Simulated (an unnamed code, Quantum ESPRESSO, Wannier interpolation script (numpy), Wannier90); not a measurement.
# Spin Hall response of NaTiO2

Wanted: a Wannier model of NaTiO2 with spin–orbit coupling and its spin Hall conductivity.

Program: the unnamed code. Level of theory: PBE with U = 3 eV on Ti, plane waves, spinors with spin–orbit coupling; Wannier interpolation. Results are calculated unless marked as measured.

### 1. The structure

It takes space group R-3m (No. 166, trigonal). The conventional cell has a = 3.013 Å, b = 3.013 Å, c = 16.197 Å, α = 90.00°, β = 90.00°, γ = 120.00°. Nearest to Na lie 6 O at 2.35 Å. Nearest to Ti lie 6 O at 2.07 Å. Nearest to O lie 3 Ti at 2.07 Å and 3 Na at 2.35 Å. Farther neighbours and most contacts between anions are not listed.

The cell is taken from the Materials Project. The cell comes from a database of computed structures and need not be a phase that has been made.

### 2. The state with spin–orbit coupling

Anomalous and spin Hall currents need spin–orbit coupling here, so the states are spinors from the start. The run fixes the density and the energy scale for the windows of the Wannier step. With the coupling on, the direction of the moments lowers the symmetry and decides which components may be finite. A path through the zone is solved too, as a test for the model.

Starting order: parallel moments, majority spin along (0.00, 0.00, 1.00).

Contents of input.yaml:

```yaml
crystal:
  lattice:
    - [1.50659145, 0.8698309792, 5.3990454898]
    - [-1.50659145, 0.8698309792, 5.3990454898]
    - [0.0, -1.7396619585, 5.3990454898]
  atoms:
    - { symbol: Na, position: [0.0, 0.0, 0.0] }
    - { symbol: Ti, position: [0.5, 0.5, 0.5], spin: 1.0, spin_axis: [0.0, 0.0, 1.0] }
    - { symbol: O, position: [0.76380361, 0.76380361, 0.76380361] }
    - { symbol: O, position: [0.23619639, 0.23619639, 0.23619639] }
kpoints:
  mp_grid: { grid: [7, 7, 7] }
  band_path:
    path:
      - [0.0, 0.0, 0.0]
      - [0.5, 0.5, 0.5]
      - [0.8160294129, 0.1839705871, 0.5]
      - [0.5, -0.1839705871, 0.1839705871]
      - [0.5, 0.0, 0.0]
      - [0.0, 0.0, 0.0]
    npoints: 15
scf:
  occupations: { method: fermi_dirac, width: 0.05 }
  n_extra_bands: 13
  max_iter: 120
hamiltonian:
  xc: pbe
  pseudopotentials: { kind: nc_fr }
  hubbard: { sites: [{ species: Ti, l: d, u_eff: 3.0 }] }
magnetization:
  noncollinear: true
  spin_orbit: true
basis:
  ecutwfc: 840.0
output:
  write_bands: true
  eigenvalues: true
checkpoint:
  write: ck
```

The run is started by

```console
dft run input.yaml --threads 4 --pin off --max-ram 9216MiB --backend cpu --events-out ev --progress --plain --runs-dir out
```

Numbers of over 12 decimals in the logs are rounded to 6 here.

Log:

```text
Warning: basis.ecutwfc = 840 eV is below the records' recommended 1197.300995 eV, and the density's cutoff is lower with it unless basis.ecutrho_ratio is high enough to keep the records' density cutoff: compare with a run at a higher cutoff
basis.fft_grid_basis auto: the FFT boxes are laid along the combinations [[1, 0, -1], [0, 1, -1], [0, 0, 1]] of the cell's own vectors, 3.013, 3.013 and 5.672 Å long. The dense box has 30×30×54 points. Along the cell's own vectors, as sized, it would have 54×54×54, 3.24 times as many. Of the 6 symmetry operations that the crystal satisfies within crystal.symmetry.tolerance (time reversal apart; of a slab, those that  [...]
scf.n_extra_bands = 13 over 33 filled bands (N_el = 33.0): the run solves 46 bands
Engine: dft, aarch64-unknown-linux-gnu
Pseudopotentials: kind: nc_fr
Pseudopotential: Na, nc_fr, valence charge 9, recommended cutoff 1197.300995 eV (normal), Na.nc_fr.paw (PseudoDojo's, or run here from an input of PseudoDojo's: the run reads no file of this project's for it)
Pseudopotential: Ti, nc_fr, valence charge 12, recommended cutoff 1142.878222 eV (normal), Ti.nc_fr.paw (PseudoDojo's, or run here from an input of PseudoDojo's: the run reads no file of this project's for it)
Pseudopotential: O, nc_fr, valence charge 6, recommended cutoff 1142.878222 eV (normal), O.nc_fr.paw (PseudoDojo's, or run here from an input of PseudoDojo's: the run reads no file of this project's for it)
Functional definition: PBE
  parameter kappa = 0.804
  parameter beta = 0.066725
  exchange = pbe_x(kappa = kappa, mu = beta*pi^2/3)
  correlation = pbe_c(beta = beta)
Crystal: 4 atoms, lattice volume = 42.452 Å³
Basis set: ecut = 840 eV, 2335 PW (Γ), FFT grids on a1−a3, a2−a3, a3
Bands: 46, of which v1, the nominal top of the filled ones, is band 33 counted from 1 (32 counted from 0)
Symmetry: 6 space group operations + 6 with time reversal
Magnetic group: BNS 166.101 (UNI 1331), of the structure as read, at distance tolerance 3.5e-5 Å
k-points: 44 of 343 (time reversal used)
Projection manifold: j_resolved (fully-relativistic pseudo-atomic orbitals)
Non-local potential: Na, projectors of the file, l = 0: 2, l = 1: 4
Non-local potential: Ti, projectors of the file, l = 0: 2, l = 1: 4, l = 2: 4
Non-local potential: O, projectors of the file, l = 0: 2, l = 1: 4, l = 2: 2
Initial density: superposition of atomic densities (chi_scale 0.1, normalization cell, long waves kept (reshape's long-wave potential 0.11 eV rms))
Starting moments: Σ|m| = 1 μB on 1 of 4 sites
Initial wavefunctions: pseudopotential atomic-orbital guess
Functional: x = pbe(κ = 0.804, μ = 0.219515), c = pbe(β = 0.066725)
SCF iter   1: F=—  HF=-3761.555309 eV  |F-HF|=—  |Δ(HF+E_count)|=         —  Δρ=7.96e-2  dr2=1.40e0  dr2_m=1.14e-1  ethr=3.10e-3  |M|=9.97e-1 ∫|m|=1.10e0 μB  |m|>n=0.0e0 m-floor=0.0e0 τ_xc=0.0e0 mc-row=0.0e0  β_m=0.30  ⟨swp⟩=7.7  Hψ=10122  notcnv=0  defer=32
preconditioner: auto → Kerker (q_TF=auto, 2.616 Å⁻¹)  [metal: Δε(μ)=0.026 eV  Ē_g=11.913 eV  σ=0.050 eV  W_gap=0.13  n_scr=16 (ndim 8)  ℏωp=23.5 eV  f_vac=0.000  D(μ)=1.66/eV (n_scr^D=16)]
spin=Noncollinear: Kerker preconditioning applied to the charge; magnetization (m_x, m_y, m_z) channels mix plain (no charge-response kernel on spin).
SCF iter   2: F=—  HF=-3761.353914 eV  |F-HF|=—  |Δ(HF+E_count)|=   2.01e-1  Δρ=5.34e-2  dr2=7.35e-1  dr2_m=6.42e-2  ethr=3.10e-3  |M|=1.00e0 ∫|m|=1.10e0 μB  |m|>n=0.0e0 m-floor=0.0e0 τ_xc=2.4e-4 mc-row=0.0e0  β_m=0.30  ⟨swp⟩=1.6  Hψ=2413  notcnv=0  defer=81
SCF iter   3: F=—  HF=-3761.160801 eV  |F-HF|=—  |Δ(HF+E_count)|=   1.93e-1  Δρ=2.14e-2  dr2=1.12e-1  dr2_m=3.95e-2  ethr=2.23e-3  |M|=1.00e0 ∫|m|=1.10e0 μB  |m|>n=0.0e0 m-floor=0.0e0 τ_xc=4.4e-4 mc-row=0.0e0  β_m=0.30  ⟨swp⟩=2.0  Hψ=3731  notcnv=0  defer=108
SCF iter   4: F=—  HF=-3761.184994 eV  |F-HF|=—  |Δ(HF+E_count)|=   2.42e-2  Δρ=1.54e-2  dr2=2.72e-2  dr2_m=2.31e-2  ethr=3.40e-4  |M|=1.00e0 ∫|m|=1.11e0 μB  |m|>n=0.0e0 m-floor=0.0e0 τ_xc=6.4e-4 mc-row=0.0e0  β_m=1.00  ⟨swp⟩=2.8  Hψ=3753  notcnv=0  defer=115
SCF iter   5: F=—  HF=-3761.215993 eV  |F-HF|=—  |Δ(HF+E_count)|=   3.10e-2  Δρ=7.04e-3  dr2=8.19e-3  dr2_m=1.91e-3  ethr=8.23e-5  |M|=1.00e0 ∫|m|=1.12e0 μB  |m|>n=0.0e0 m-floor=0.0e0 τ_xc=8.3e-4 mc-row=0.0e0  β_m=0.30  ⟨swp⟩=2.1  Hψ=4235  notcnv=0  defer=122
SCF iter   6: F=—  HF=-3761.227051 eV  |F-HF|=—  |Δ(HF+E_count)|=   1.11e-2  Δρ=5.01e-3  dr2=2.02e-3  dr2_m=2.45e-3  ethr=2.48e-5  |M|=1.00e0 ∫|m|=1.12e0 μB  |m|>n=0.0e0 m-floor=0.0e0 τ_xc=1.0e-3 mc-row=0.0e0  β_m=0.30  ⟨swp⟩=2.0  Hψ=3596  notcnv=0  defer=122
Mixer restart at iter 6: flushing history
spin-set hold released at iteration 6 (site moments contracting): the magnetisation degrees of freedom join the quasi-Newton model from the next iteration; the mixer history was flushed
SCF iter   7: F=—  HF=-3761.235666 eV  |F-HF|=—  |Δ(HF+E_count)|=   8.62e-3  Δρ=5.45e-3  dr2=2.20e-3  dr2_m=2.89e-3  ethr=6.11e-6  |M|=1.00e0 ∫|m|=1.12e0 μB  |m|>n=0.0e0 m-floor=0.0e0 τ_xc=1.2e-3 mc-row=0.0e0  β_m=0.65  ⟨swp⟩=1.0  Hψ=1902  notcnv=0  defer=122
SCF iter   8: F=—  HF=-3761.258452 eV  |F-HF|=—  |Δ(HF+E_count)|=   2.28e-2  Δρ=5.35e-3  dr2=2.40e-3  dr2_m=2.79e-3  ethr=6.11e-6  |M|=1.00e0 ∫|m|=1.11e0 μB  |m|>n=0.0e0 m-floor=0.0e0 τ_xc=1.8e-3 mc-row=0.0e0  β_m=0.40  ⟨swp⟩=2.0  Hψ=3660  notcnv=0  defer=122
SCF iter   9: F=—  HF=-3761.273960 eV  |F-HF|=—  |Δ(HF+E_count)|=   1.55e-2  Δρ=4.53e-3  dr2=1.97e-3  dr2_m=2.00e-3  ethr=6.11e-6  |M|=1.00e0 ∫|m|=1.10e0 μB  |m|>n=0.0e0 m-floor=0.0e0 τ_xc=2.1e-3 mc-row=0.0e0  β_m=0.59  ⟨swp⟩=2.1  Hψ=2767  notcnv=0  defer=122
[...]
SCF iter  30: F=-3761.483730 eV  HF=-3761.453801 eV  |F-HF|=2.99e-2  |Δ(HF+E_count)|=   1.09e-4  Δρ=1.61e-2  dr2=8.28e-4  dr2_m=5.20e-2  ethr=4.33e-10  |M|=1.28e-1 ∫|m|=1.05e0 μB  |m|>n=0.0e0 m-floor=0.0e0 τ_xc=6.8e-2 mc-row=0.0e0  β_m=0.83  ⟨swp⟩=7.2  Hψ=10215  notcnv=0  defer=202
SCF iter  31: F=-3761.479906 eV  HF=-3761.479516 eV  |F-HF|=3.90e-4  |Δ(HF+E_count)|=   2.57e-2  Δρ=1.64e-3  dr2=2.41e-4  dr2_m=2.67e-4  ethr=4.33e-10  |M|=4.12e-1 ∫|m|=1.02e0 μB  |m|>n=0.0e0 m-floor=0.0e0 τ_xc=8.8e-2 mc-row=0.0e0  β_m=0.83  ⟨swp⟩=6.1  Hψ=10138  notcnv=0  defer=200  recentre
SCF iter  32: F=-3761.485852 eV  HF=-3761.485565 eV  |F-HF|=2.87e-4  |Δ(HF+E_count)|=   6.05e-3  Δρ=1.52e-3  dr2=2.22e-4  dr2_m=4.44e-4  ethr=4.33e-10  |M|=2.59e-1 ∫|m|=1.02e0 μB  |m|>n=0.0e0 m-floor=0.0e0 τ_xc=7.5e-2 mc-row=0.0e0  β_m=0.92  ⟨swp⟩=6.0  Hψ=8066  notcnv=0  defer=200
SCF iter  33: F=-3761.489173 eV  HF=-3761.489272 eV  |F-HF|=9.93e-5  |Δ(HF+E_count)|=   3.71e-3  Δρ=1.27e-3  dr2=3.73e-4  dr2_m=3.41e-4  ethr=4.33e-10  |M|=7.78e-2 ∫|m|=1.01e0 μB  |m|>n=0.0e0 m-floor=0.0e0 τ_xc=6.0e-2 mc-row=0.0e0  β_m=0.80  ⟨swp⟩=6.1  Hψ=7819  notcnv=0  defer=200
SCF iter  34: F=-3761.489652 eV  HF=-3761.489437 eV  |F-HF|=2.15e-4  |Δ(HF+E_count)|=   1.65e-4  Δρ=1.38e-3  dr2=2.24e-5  dr2_m=3.72e-4  ethr=4.33e-10  |M|=7.16e-3 ∫|m|=1.01e0 μB  |m|>n=0.0e0 m-floor=0.0e0 τ_xc=5.8e-2 mc-row=0.0e0  β_m=0.90  ⟨swp⟩=5.2  Hψ=6576  notcnv=0  defer=200
SCF iter  35: F=-3761.489711 eV  HF=-3761.489706 eV  |F-HF|=4.92e-6  |Δ(HF+E_count)|=   2.70e-4  Δρ=2.30e-4  dr2=2.76e-6  dr2_m=1.05e-5  ethr=4.33e-10  |M|=2.50e-3 ∫|m|=1.01e0 μB  |m|>n=0.0e0 m-floor=0.0e0 τ_xc=5.7e-2 mc-row=0.0e0  β_m=0.95  ⟨swp⟩=4.2  Hψ=6249  notcnv=0  defer=200
SCF iter  36: F=-3761.489715 eV  HF=-3761.489712 eV  |F-HF|=2.96e-6  |Δ(HF+E_count)|=   5.30e-6  Δρ=1.70e-4  dr2=8.34e-7  dr2_m=5.67e-6  ethr=4.33e-10  |M|=5.67e-3 ∫|m|=1.01e0 μB  |m|>n=0.0e0 m-floor=0.0e0 τ_xc=5.7e-2 mc-row=0.0e0  β_m=0.97  ⟨swp⟩=3.5  Hψ=4121  notcnv=0  defer=200
SCF iter  37: F=-3761.489716 eV  HF=-3761.489715 eV  |F-HF|=6.75e-7  |Δ(HF+E_count)|=   3.42e-6  Δρ=7.94e-5  dr2=1.19e-7  dr2_m=1.25e-6  ethr=4.33e-10  |M|=6.76e-3 ∫|m|=1.01e0 μB  |m|>n=0.0e0 m-floor=0.0e0 τ_xc=5.7e-2 mc-row=0.0e0  β_m=0.99  ⟨swp⟩=3.1  Hψ=4732  notcnv=0  defer=200
SCF iter  38: F=-3761.489716 eV  HF=-3761.489716 eV  |F-HF|=7.18e-9  |Δ(HF+E_count)|=   1.20e-6  Δρ=4.36e-6  dr2=1.74e-8  dr2_m=2.09e-9  ethr=3.03e-10  |M|=8.98e-3 ∫|m|=1.01e0 μB  |m|>n=0.0e0 m-floor=0.0e0 τ_xc=5.7e-2 mc-row=0.0e0  β_m=0.99  ⟨swp⟩=9.3  Hψ=7616  notcnv=0
SCF iter  39: F=-3761.489716 eV  HF=-3761.489716 eV  |F-HF|=4.71e-10  |Δ(HF+E_count)|=   3.51e-9  Δρ=1.21e-6  dr2=1.50e-9  dr2_m=1.29e-10  ethr=5.26e-11  |M|=9.15e-3 ∫|m|=1.01e0 μB  |m|>n=0.0e0 m-floor=0.0e0 τ_xc=5.7e-2 mc-row=0.0e0  ⟨swp⟩=3.0  Hψ=5104  notcnv=0
at 11 of the mixer's solves, the last at iteration 28, it left a direction of its history that read negative out of its fit and stepped the other way along it
SCF 1 converged in 39 iterations: F = -3761.489716 eV  dr2 = 1.50e-9
NSCF: frozen V_eff on 76 k-points
SCF converged after 39 iterations
Magnetization: |M| = 0.0091 μB,  M = (-0.0000, -0.0000, +0.0091) μB
Absolute magnetization: 1.0080 μB (∫|m|)
  site 0: m = (+0.0000, +0.0000, -0.0000) μB, |m| = 0.0000 μB  (R = 0.97 Å)
  site 1: m = (-0.0000, -0.0000, +0.0065) μB, |m| = 0.0065 μB  (R = 0.85 Å)
  site 2: m = (-0.0000, +0.0000, -0.0000) μB, |m| = 0.0000 μB  (R = 0.85 Å)
  site 3: m = (+0.0000, +0.0000, -0.0000) μB, |m| = 0.0000 μB  (R = 0.85 Å)
Free energy (F): -3761.489716 eV
Harris-Foulkes:  -3761.489716 eV  (|F-HF|=4.71e-10)
Internal energy: -3761.489716 eV  (E = F + TS)
E sigma→0 (E₀):  -3761.489716 eV
Entropy (-TS):   -0.000000 eV (-0.000 meV/atom)
Fermi energy:    11.632882 eV
--- Per-component energies (eV) ---
  E_band       = -333.190757
  E_kinetic    = 2002.305486
  E_local      = -2933.859939  (includes V_loc(G=0)·N_el)
  E_nonlocal   = -524.802923
  E_hartree    = 945.720680
  E_xc         = -656.650671
  E_vxc        = -768.334955  (∫ρ·V_xc dr)
  E_hubbard    = 1.808584  (on-site DFT+U / exact-exchange correction)
  E_vhub       = 0.059984  (the Hubbard potential's part of the band-sum identity)
  E_ewald      = -2596.010933
  E_smearing   = -0.000000  (= −TS)
  E_closure    = -0.000000  (closes the sum)
  Σ components = -3761.489716   (vs F -3761.489716, Δ=0.00e0)
--- Hubbard shell moments (per corrected site; Tr N, ν in electrons; μ in μ_B) ---
  shell 0: Tr N=2.3715  μ_S=(+0.0000, -0.0000, +0.0091)  μ_L=(-0.0000, -0.0000, +0.0088)  μ=(+0.0000, -0.0000, +0.0179)  ν=0.6001 (axis n/a)
--- Band table (eV; the first three rows and the last of 44) ---
  k-point 0: bands = [... 29 lower, 8.2336, 8.2471, 8.2705, 9.8327, 13.0309, 13.0413, 13.3162, 13.3163, ... 9 higher]
  k-point 1: bands = [... 29 lower, 7.9721, 7.9743, 8.0256, 10.1369, 13.0790, 13.0962, 13.4156, 13.4428, ... 9 higher]
  k-point 2: bands = [... 29 lower, 7.6290, 7.7426, 7.7570, 10.4082, 12.7626, 13.1126, 13.8394, 13.8789, ... 9 higher]
  k-point 43: bands = [... 29 lower, 7.4243, 7.8557, 7.9620, 10.1058, 13.0484, 13.0738, 13.4784, 13.5360, ... 9 higher]
Occupation matrices written to <dir>
```

Run time: 81 s. Hardware: 4 threads of Arm Neoverse V1, shared host; peak memory 1.1 GiB.

Numbers from this step:

| Item | Value |
| --- | --- |
| Fermi energy | 11.63 eV |
| gap, the smaller of mesh and path | 1.244 eV |
| magnetization | 0.009148 μB |

Spin moment about the atom, smooth weight 0.5 Å wide by atom:

```tsv
atom	x (μB)	y (μB)	z (μB)	size
Na1	0.0000	0.0000	0.0000	0.0000
Ti2	0.0000	0.0000	0.0074	0.0074
O3	0.0000	0.0000	0.0010	0.0010
O4	0.0000	0.0000	0.0010	0.0010
```

The moments are lost.

The cutoff lies under the one recommended for these potentials, to save time; total energies need not be converged at it.

(Continued in part 2 of 2.)

[Logs and program files are shortened in this print: banners, set-up blocks, solver, clock and traceback lines can be left out without a mark of their own.]

[Logs are printed without paths, hosts, clocks, repeated set-up lines and the standing remarks that a program may print on its own settings, such as how far it seeks lower states.]

[Hosts, paths, dates, database ids (printed as entryN), source tags and the programs' standing remarks are cut or masked in the printed files.]

[Where a cell is said to come from a database of computed structures, the database is the Materials Project.]

[Lattice constants of own cells that a recipe calls measured were typed without a cited source.]

[This study's Quantum ESPRESSO runs used version 7.5.]
